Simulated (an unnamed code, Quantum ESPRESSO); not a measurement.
# SrO (P6_3/mmc): zone-centre phonons, part 2 of 3

Which modes does SrO (P6_3/mmc) have at the zone centre?

Quantum ESPRESSO 7.5; DFT LDA, scalar-relativistic, plane waves, JTH PAW pseudopotentials.

So far. Step 2 (A first look): A gap of 2.9 eV opens on this mesh, so the crystal is taken as an insulator; the start stands at -6.0 GPa. Step 4 (Self-consistent run for the response): The cell stands at 0.046 GPa, close enough for phonons. The relaxed cell has a = 3.472, c = 6.078 Å (conventional setting).

## Step 5: Zone-centre response

At q = 0 one unit cell holds all displacements; symmetry groups them into irreducible representations that are solved one by one. The response to a field gives ε∞ and the Born charges, which polar modes need.

Contents of ph.in:

```
phonons
&INPUTPH
  prefix = 'x'
  outdir = './tmp'
  fildyn = 'g.dyn'
  tr2_ph = 1.0d-18
  epsil  = .true.
/
0.000000000 0.000000000 0.000000000
```

On the command line:

```bash
> OMP_NUM_THREADS=1 mpirun -n 4 ph.x -nk 4 -in ph.in > ph.out
```

The log of the run:

```text
[banners, grids, parts of the stress and lines that vanish by symmetry left out]
[banner, memory and clock lines left out]
Program PHONON v.7.5

     ./tmp/x.save/

     file Sr.upf: wavefunction(s)  5S 0P 4D 0D renormalized
     file O.upf: wavefunction(s)  0S 2P 0P renormalized

     IMPORTANT: XC functional enforced from input :
     Exchange-correlation= PW
                           (   1   4   0   0   0   0   0)
     Any further DFT definition will be discarded
     Please, verify this is what you really want

     G-vector sticks info

     Check: negative core charge=   -0.000005
     Reading collected, re-writing distributed wavefunctions in ./tmp/

     Number and degeneracy of irreps per q-point
       N         xq(1)         xq(2)         xq(3)   N irreps
       1   0.000000000   0.000000000   0.000000000       8
        1   2   1   1   1   2   2   2

     Calculation of q =    0.0000000   0.0000000   0.0000000

     phonons

     bravais-lattice index     =            0
     lattice parameter (alat)  =       6.5612  a.u.
     unit-cell volume          =     428.1921 (a.u.)^3
     number of atoms/cell      =            4
     number of atomic types    =            2
     kinetic-energy cut-off    =      50.0000  Ry
     charge density cut-off    =     250.0000  Ry
     convergence threshold     =      1.0E-18
     beta                      =       0.7000
     number of iterations used =            4
     Exchange-correlation= PW
                           (   1   4   0   0   0   0   0)

     celldm(1)=    6.56116  celldm(2)=    0.00000  celldm(3)=    0.00000
     celldm(4)=    0.00000  celldm(5)=    0.00000  celldm(6)=    0.00000

     crystal axes: (cart. coord. in units of alat)
               a(1) = (  1.0000  0.0000  0.0000 )
               a(2) = ( -0.5000  0.8660  0.0000 )
               a(3) = (  0.0000  0.0000  1.7505 )

     reciprocal axes: (cart. coord. in units 2 pi/alat)
               b(1) = (  1.0000  0.5774 -0.0000 )
               b(2) = (  0.0000  1.1547  0.0000 )
               b(3) = (  0.0000 -0.0000  0.5713 )

     Atoms inside the unit cell:

     Cartesian axes

     site n.  atom      mass           positions (alat units)
        1  Sr     87.6200   tau(    1) = (   -0.00000    0.57735    0.43763  )
        2  Sr     87.6200   tau(    2) = (    0.50000    0.28868    1.31289  )
        3  O      15.9990   tau(    3) = (    0.00000    0.00000    0.00000  )
        4  O      15.9990   tau(    4) = (    0.00000    0.00000    0.87526  )

     Computing dynamical matrix for
                    q = (   0.0000000   0.0000000   0.0000000 )

     25 Sym.Ops. (with q -> -q+G )

     G cutoff =  272.6095  (  28617 G-vectors)     FFT grid: ( 36, 36, 60)
     G cutoff =  218.0876  (  20481 G-vectors)  smooth grid: ( 30, 30, 54)
     number of k points=    21
                       cart. coord. in units 2pi/alat
        k(    1) = (   0.0000000   0.0000000   0.0000000), wk =   0.0138889
        k(    2) = (   0.0000000   0.0000000   0.1428148), wk =   0.0277778
        k(    3) = (   0.0000000   0.0000000  -0.2856296), wk =   0.0138889
        [... further k-points left out ...]

     PseudoPot. # 1 for Sr read from file:
     ./pseudo/Sr.upf
     Pseudo is Projector augmented-wave + core cor, Zval = 10.0
     Shape of augmentation charge: SINC**2
     Using radial grid of 1068 points,  6 beta functions with:
                l(1) =   0
                l(2) =   0
                l(3) =   1
                l(4) =   1
                l(5) =   2
                l(6) =   2
     Q(r) pseudized with 0 coefficients

     PseudoPot. # 2 for O  read from file:
     ./pseudo/O.upf
     Pseudo is Projector augmented-wave + core cor, Zval =  6.0
     Shape of augmentation charge: SINC**2
     Using radial grid of  943 points,  4 beta functions with:
                l(1) =   0
                l(2) =   0
                l(3) =   1
                l(4) =   1
     Q(r) pseudized with 0 coefficients

     Mode symmetry, D_6h(6/mmm) point group:

     Electric field:
     Dielectric constant
     Born effective charges as d Force / d E

     Atomic displacements:
     There are    8 irreducible representations

     Representation     1      1 modes -  To be done

     Representation     2      2 modes -  To be done

     Representation     3      1 modes -  To be done

     Representation     4      1 modes -  To be done

     Representation     5      1 modes -  To be done

     Representation     6      2 modes -  To be done

     Representation     7      2 modes -  To be done

     Representation     8      2 modes -  To be done

     Alpha used in Ewald sum =   2.4000

     Electric Fields Calculation

      thresh= 1.000E-02 alpha_mix =  0.700 |ddv_scf|^2 =  6.989E-08

      thresh= 2.644E-05 alpha_mix =  0.700 |ddv_scf|^2 =  2.818E-09

      thresh= 5.309E-06 alpha_mix =  0.700 |ddv_scf|^2 =  8.175E-11

      thresh= 9.041E-07 alpha_mix =  0.700 |ddv_scf|^2 =  2.929E-12

      thresh= 1.711E-07 alpha_mix =  0.700 |ddv_scf|^2 =  5.945E-14

      thresh= 2.438E-08 alpha_mix =  0.700 |ddv_scf|^2 =  1.166E-15

      thresh= 3.414E-09 alpha_mix =  0.700 |ddv_scf|^2 =  5.605E-17

      thresh= 7.487E-10 alpha_mix =  0.700 |ddv_scf|^2 =  1.211E-18

      thresh= 1.100E-10 alpha_mix =  0.700 |ddv_scf|^2 =  9.205E-21

     End of electric fields calculation

          Dielectric constant in cartesian axis

          (       3.931086592       0.000000002       0.000000000 )
          (       0.000000002       3.931086595       0.000000000 )
          (       0.000000000       0.000000000       4.173453066 )

          Effective charges (d Force / dE) in cartesian axis without acoustic sum rule applied (asr)

           atom    1  Sr    Mean Z*:        2.36899
      Ex  (        2.24397       -0.00000        0.00000 )
      Ey  (       -0.00000        2.24397       -0.00000 )
      Ez  (        0.00000        0.00000        2.61904 )
           atom    2  Sr    Mean Z*:        2.36899
      Ex  (        2.24397       -0.00000        0.00000 )
      Ey  (       -0.00000        2.24397        0.00000 )
      Ez  (        0.00000       -0.00000        2.61904 )
           atom    3  O     Mean Z*:       -2.36768
      Ex  (       -2.24242       -0.00000        0.00000 )
      Ey  (       -0.00000       -2.24242        0.00000 )
      Ez  (        0.00000        0.00000       -2.61821 )
           atom    4  O     Mean Z*:       -2.36768
      Ex  (       -2.24242       -0.00000        0.00000 )
      Ey  (       -0.00000       -2.24242       -0.00000 )
      Ez  (        0.00000        0.00000       -2.61821 )

          Effective charges Sum: Mean:        0.00262
              0.00310       -0.00000        0.00000
             -0.00000        0.00310        0.00000
              0.00000       -0.00000        0.00165

          Effective charges (d Force / dE) in cartesian axis with asr applied:
           atom    1  Sr    Mean Z*:        2.36834
      E*x (        2.24319        0.00000        0.00000 )
      E*y (        0.00000        2.24319        0.00000 )
      E*z (        0.00000       -0.00000        2.61863 )
           atom    2  Sr    Mean Z*:        2.36834
      E*x (        2.24319        0.00000        0.00000 )
      E*y (        0.00000        2.24319        0.00000 )
      E*z (        0.00000       -0.00000        2.61863 )
           atom    3  O     Mean Z*:       -2.36834
      E*x (       -2.24319       -0.00000       -0.00000 )
      E*y (       -0.00000       -2.24319        0.00000 )
      E*z (        0.00000        0.00000       -2.61863 )
           atom    4  O     Mean Z*:       -2.36834
      E*x (       -2.24319       -0.00000       -0.00000 )
      E*y (       -0.00000       -2.24319       -0.00000 )
      E*z (        0.00000        0.00000       -2.61863 )

     Representation #   1 mode #   1

     Self-consistent Calculation

      thresh= 1.000E-02 alpha_mix =  0.700 |ddv_scf|^2 =  6.490E-05

      thresh= 8.056E-04 alpha_mix =  0.700 |ddv_scf|^2 =  1.157E-04

      thresh= 1.076E-03 alpha_mix =  0.700 |ddv_scf|^2 =  6.516E-06

      thresh= 2.553E-04 alpha_mix =  0.700 |ddv_scf|^2 =  2.169E-09

      thresh= 4.657E-06 alpha_mix =  0.700 |ddv_scf|^2 =  2.116E-10

[...]
End of self-consistent calculation

     Convergence has been achieved

     Representation #   2 modes #   2   3

     Self-consistent Calculation

[...]
End of self-consistent calculation

     Convergence has been achieved

     Representation #   3 mode #   4

     Self-consistent Calculation

[...]
End of self-consistent calculation

     Convergence has been achieved

     Representation #   4 mode #   5

     Self-consistent Calculation

[...]
End of self-consistent calculation

     Convergence has been achieved

     Representation #   5 mode #   6

     Self-consistent Calculation

[...]
End of self-consistent calculation

     Convergence has been achieved

     Representation #   6 modes #   7   8

     Self-consistent Calculation

[...]
End of self-consistent calculation

     Convergence has been achieved

     Representation #   7 modes #   9  10

     Self-consistent Calculation

[...]
End of self-consistent calculation

     Convergence has been achieved

     Representation #   8 modes #  11  12

     Self-consistent Calculation

      thresh= 1.000E-02 alpha_mix =  0.700 |ddv_scf|^2 =  5.853E-07

      thresh= 7.651E-05 alpha_mix =  0.700 |ddv_scf|^2 =  2.830E-09

      thresh= 5.320E-06 alpha_mix =  0.700 |ddv_scf|^2 =  3.331E-12

      thresh= 1.825E-07 alpha_mix =  0.700 |ddv_scf|^2 =  5.342E-14

      thresh= 2.311E-08 alpha_mix =  0.700 |ddv_scf|^2 =  1.579E-16

      thresh= 1.257E-09 alpha_mix =  0.700 |ddv_scf|^2 =  3.529E-18

      thresh= 1.879E-10 alpha_mix =  0.700 |ddv_scf|^2 =  2.731E-20

     End of self-consistent calculation

     Convergence has been achieved

     Number of q in the star =    1
     List of q in the star:
          1   0.000000000   0.000000000   0.000000000

          Dielectric constant in cartesian axis

          (       3.931086592       0.000000002       0.000000000 )
          (       0.000000002       3.931086595       0.000000000 )
          (       0.000000000       0.000000000       4.173453066 )

          Effective charges (d Force / dE) in cartesian axis without acoustic sum rule applied (asr)

           atom    1  Sr    Mean Z*:        2.36899
      Ex  (        2.24397       -0.00000        0.00000 )
      Ey  (       -0.00000        2.24397       -0.00000 )
      Ez  (        0.00000        0.00000        2.61904 )
           atom    2  Sr    Mean Z*:        2.36899
      Ex  (        2.24397       -0.00000        0.00000 )
      Ey  (       -0.00000        2.24397        0.00000 )
      Ez  (        0.00000       -0.00000        2.61904 )
           atom    3  O     Mean Z*:       -2.36768
      Ex  (       -2.24242       -0.00000        0.00000 )
      Ey  (       -0.00000       -2.24242        0.00000 )
      Ez  (        0.00000        0.00000       -2.61821 )
           atom    4  O     Mean Z*:       -2.36768
      Ex  (       -2.24242       -0.00000        0.00000 )
      Ey  (       -0.00000       -2.24242       -0.00000 )
      Ez  (        0.00000        0.00000       -2.61821 )

          Effective charges Sum: Mean:        0.00262
              0.00310       -0.00000        0.00000
             -0.00000        0.00310        0.00000
              0.00000       -0.00000        0.00165

          Effective charges (d Force / dE) in cartesian axis with asr applied:
           atom    1  Sr    Mean Z*:        2.36834
      E*x (        2.24319        0.00000        0.00000 )
      E*y (        0.00000        2.24319        0.00000 )
      E*z (        0.00000       -0.00000        2.61863 )
           atom    2  Sr    Mean Z*:        2.36834
      E*x (        2.24319        0.00000        0.00000 )
      E*y (        0.00000        2.24319        0.00000 )
      E*z (        0.00000       -0.00000        2.61863 )
           atom    3  O     Mean Z*:       -2.36834
      E*x (       -2.24319       -0.00000       -0.00000 )
      E*y (       -0.00000       -2.24319        0.00000 )
      E*z (        0.00000        0.00000       -2.61863 )
           atom    4  O     Mean Z*:       -2.36834
      E*x (       -2.24319       -0.00000       -0.00000 )
      E*y (       -0.00000       -2.24319       -0.00000 )
      E*z (        0.00000        0.00000       -2.61863 )

     Diagonalizing the dynamical matrix

     q = (    0.000000000   0.000000000   0.000000000 )

 **************************************************************************
     freq (    1) =      -0.014773 [THz] =      -0.492760 [cm-1]
     freq (    2) =      -0.014773 [THz] =      -0.492760 [cm-1]
     freq (    3) =       0.028772 [THz] =       0.959717 [cm-1]
     freq (    4) =       3.737073 [THz] =     124.655322 [cm-1]
     freq (    5) =       3.737073 [THz] =     124.655322 [cm-1]
     freq (    6) =       6.472147 [THz] =     215.887577 [cm-1]
     freq (    7) =       6.472147 [THz] =     215.887577 [cm-1]
     freq (    8) =       7.027944 [THz] =     234.426990 [cm-1]
     freq (    9) =       7.374525 [THz] =     245.987674 [cm-1]
     freq (   10) =       8.279261 [THz] =     276.166418 [cm-1]
     freq (   11) =       8.279261 [THz] =     276.166418 [cm-1]
     freq (   12) =      14.628059 [THz] =     487.939543 [cm-1]
 **************************************************************************

     Mode symmetry, D_6h(6/mmm) point group:

     freq (   1-   2) =         -0.5  [cm-1]   --> E_1u            I
     freq (   3-   3) =          1.0  [cm-1]   --> A_2u            I
     freq (   4-   5) =        124.7  [cm-1]   --> E_2g            R
     freq (   6-   7) =        215.9  [cm-1]   --> E_2u
     freq (   8-   8) =        234.4  [cm-1]   --> A_2u            I
     freq (   9-   9) =        246.0  [cm-1]   --> B_1g
     freq (  10-  11) =        276.2  [cm-1]   --> E_1u            I
     freq (  12-  12) =        487.9  [cm-1]   --> B_2u
```

This step gave:

- miss of the charge sum rule: 0.003100 e
- largest acoustic frequency at the zone centre before the sum rule: 0.96 cm⁻¹
- highest optical zone-centre mode (no LO-TO term): 487.9 cm⁻¹
- lowest optical zone-centre mode: 124.7 cm⁻¹
- mean high-frequency dielectric constant: 4.012
- largest Born charge in size (third of the trace): 2.369 e

Optical modes; normalised displacements of the dynamical-matrix file. The modes at Γ (shares of kinetic energy by element, %):

| mode | frequency (cm⁻¹) | symmetry | Sr % | O % |
| --- | --- | --- | --- | --- |
| 1 | 124.7 | E2g | 100 | 0 |
| 2 | 124.7 | E2g | 100 | 0 |
| 3 | 215.9 | E2u | 0 | 100 |
| 4 | 215.9 | E2u | 0 | 100 |
| 5 | 234.4 | A2u | 15 | 85 |
| 6 | 246.0 | B1g | 100 | 0 |
| 7 | 276.2 | E1u | 15 | 85 |
| 8 | 276.2 | E1u | 15 | 85 |
| 9 | 487.9 | B2u | 0 | 100 |

Displacements in mode 2 (124.7 cm⁻¹), the largest set to 1:
```
Sr1 -0.62 -1.00  0.00
Sr2  0.62  1.00  0.00
O3   0.00  0.00  0.00
O4   0.00  0.00  0.00
```

Displacements in mode 9 (487.9 cm⁻¹), the largest set to 1:
```
Sr1  0.00  0.00  0.00
Sr2  0.00  0.00  0.00
O3   0.00  0.00 -1.00
O4   0.00  0.00  1.00
```

Born charge (rows field, columns displacement), before the sum rule (e), principal values of the symmetric part by kind of site:

| atom | atoms with these values | low | middle | high | mean |
| --- | --- | --- | --- | --- | --- |
| Sr1 | 2 | 2.24 | 2.24 | 2.62 | 2.37 |
| O3 | 2 | -2.62 | -2.24 | -2.24 | -2.37 |

In full for Sr1:

```
2.24 0.00 0.00
0.00 2.24 0.00
0.00 0.00 2.62
```

High-frequency dielectric tensor:

```
3.93 0.00 0.00
0.00 3.93 0.00
0.00 0.00 4.17
```

The acoustic modes at Γ come out as far as 1.0 cm⁻¹ from zero, where they should vanish, a small numerical error; the Born charges miss their sum rule by 0.0031 e, which is good.

## Step 6: Modes with the sum rule

A rigid shift of the crystal must cost nothing, but grids and finite bases break this; the acoustic sum rule is imposed before the matrix is diagonalised again. With Born charges the intensities follow, and the static dielectric tensor.

Contents of dynmat.in:

```
&INPUT
  fildyn = 'g.dyn'
  asr    = 'simple'
  lperm  = .true.
/
```

On the command line:

```bash
> dynmat.x -in dynmat.in > dynmat.out
```

The log of the run:

```text
[banner, memory and clock lines left out]
Program DYNMAT v.7.5

     Reading Dynamical Matrix from file g.dyn
     ...Force constants read
     ...epsilon and Z* read
     A direction for q was not specified:TO-LO splitting will be absent

     Polarizability (A^3 units)
     multiply by 0.499012 for Clausius-Mossotti correction
        14.799970    0.000000    0.000000
         0.000000   14.799970    0.000000
         0.000000    0.000000   16.023754

     IR activities are in (D/A)^2/amu units

# mode   [cm-1]    [THz]      IR
    1     -0.00   -0.0000    0.0000
    2     -0.00   -0.0000    0.0000
    3      0.00    0.0000    0.0000
    4    124.66    3.7371    0.0000
    5    124.66    3.7371    0.0000
    6    215.89    6.4723    0.0000
    7    215.89    6.4723    0.0000
    8    234.42    7.0278   23.3878
    9    245.99    7.3745    0.0000
   10    276.17    8.2793   17.1623
   11    276.17    8.2793   17.1623
   12    487.94   14.6280    0.0000

Electronic dielectric permittivity tensor (relative, adimensional)
         3.931087    0.000000    0.000000
         0.000000    3.931087    0.000000
         0.000000    0.000000    4.173453

 ... with zone-center polar mode contributions
        11.494808    0.000000    0.000000
         0.000000   11.494808   -0.000000
         0.000000   -0.000000   18.478891

4 [cm-1]
[end of the log left out, with the tail of the file of modes that dynmat.x writes under the same name]
```

This step gave:

```
mean static dielectric constant : 13.82
```

Zone-centre frequencies as printed; negative means imaginary. Modes:

| mode | frequency (cm⁻¹) |
| --- | --- |
| 1 | 0 |
| 2 | 0 |
| 3 | 0 |
| 4 | 124.7 |
| 5 | 124.7 |
| 6 | 215.9 |
| 7 | 215.9 |
| 8 | 234.4 |
| 9 | 246 |
| 10 | 276.2 |
| 11 | 276.2 |
| 12 | 487.9 |

Degenerate modes summed, no LO-TO term. Infrared lines, with heights relative to the strongest:

| position (cm⁻¹) | lines merged | label | IR intensity, relative |
| --- | --- | --- | --- |
| 125 | 2 | E2g | 0.0 |
| 216 | 2 | E2u | 0.0 |
| 234 | 1 | A2u | 68 |
| 246 | 1 | B1g | 0.0 |
| 276 | 2 | E1u | 100 |
| 488 | 1 | B2u | 0.0 |

Static dielectric tensor (ions relaxed, fixed cell):

```
11.49  0.00  0.00
 0.00 11.49  0.00
 0.00  0.00 18.48
```

The rule moves no optical mode by more than 0.1 cm⁻¹.

## Step 7: Sum rules set otherwise: a sum rule for molecules or wires on a crystal

This rule also removes rotations, which suits molecules and not a crystal; it is tried to see the harm.

Contents of dynmat.in:

```
&INPUT
  fildyn = 'g.dyn'
  asr    = 'zero-dim'
  lperm  = .true.
/
```

On the command line:

```bash
> dynmat.x -in dynmat.in > dynmat.out
```

The log of the run:

```text
[banner, memory and clock lines left out]
Program DYNMAT v.7.5

     Reading Dynamical Matrix from file g.dyn
     ...Force constants read
     ...epsilon and Z* read
     Acoustic Sum Rule: || Z*(ASR) - Z*(orig)|| =    4.953981E+00
     Acoustic Sum Rule: ||dyn(ASR) - dyn(orig)||=    2.844154E-01
     A direction for q was not specified:TO-LO splitting will be absent

     Polarizability (A^3 units)
     multiply by 0.499012 for Clausius-Mossotti correction
        14.799970    0.000000    0.000000
         0.000000   14.799970    0.000000
         0.000000    0.000000   16.023754

     IR activities are in (D/A)^2/amu units

# mode   [cm-1]    [THz]      IR
    1     -0.00   -0.0000    0.0000
    2     -0.00   -0.0000    0.0000
    3     -0.00   -0.0000    0.0000
    4      0.00    0.0000    0.0000
    5      0.00    0.0000    0.0000
    6      0.00    0.0000    0.0000
    7    163.84    4.9117    0.2681
    8    206.30    6.1848    5.0154
    9    233.29    6.9937   16.0682
   10    268.95    8.0629   15.3570
   11    281.63    8.4430    0.3750
   12    487.94   14.6281    0.0000

Electronic dielectric permittivity tensor (relative, adimensional)
         3.931087    0.000000    0.000000
         0.000000    3.931087    0.000000
         0.000000    0.000000    4.173453

 ... with zone-center polar mode contributions
         7.381040    1.290618    1.738453
         1.290618   10.344009    0.650351
         1.738453    0.650351   15.826978

[end of the log left out, with the tail of the file of modes that dynmat.x writes under the same name]
```

The run ended normally, but on settings that are not sound.

The fault: a sum rule for molecules or wires on a crystal; 3 optical modes are projected out to zero frequency, as if they were rotations, and the static dielectric tensor is spoilt.

For a crystal the rule has to be 'simple' or 'crystal'.

Zone-centre frequencies as printed; negative means imaginary. Modes:

| mode | frequency (cm⁻¹) |
| --- | --- |
| 1 | 0 |
| 2 | 0 |
| 3 | 0 |
| 4 | 0 |
| 5 | 0 |
| 6 | 0 |
| 7 | 163.8 |
| 8 | 206.3 |
| 9 | 233.3 |
| 10 | 268.9 |
| 11 | 281.6 |
| 12 | 487.9 |

(Part 2 of 3 ends here.)

[Host names and launcher messages were left out of these logs when they were recorded.]

[Logs are printed without paths, hosts, clocks, repeated set-up lines and the standing remarks that a program may print on its own settings, such as how far it seeks lower states.]

[Hosts, paths, dates, database ids (printed as entryN), source tags and the programs' standing remarks are cut or masked in the printed files.]
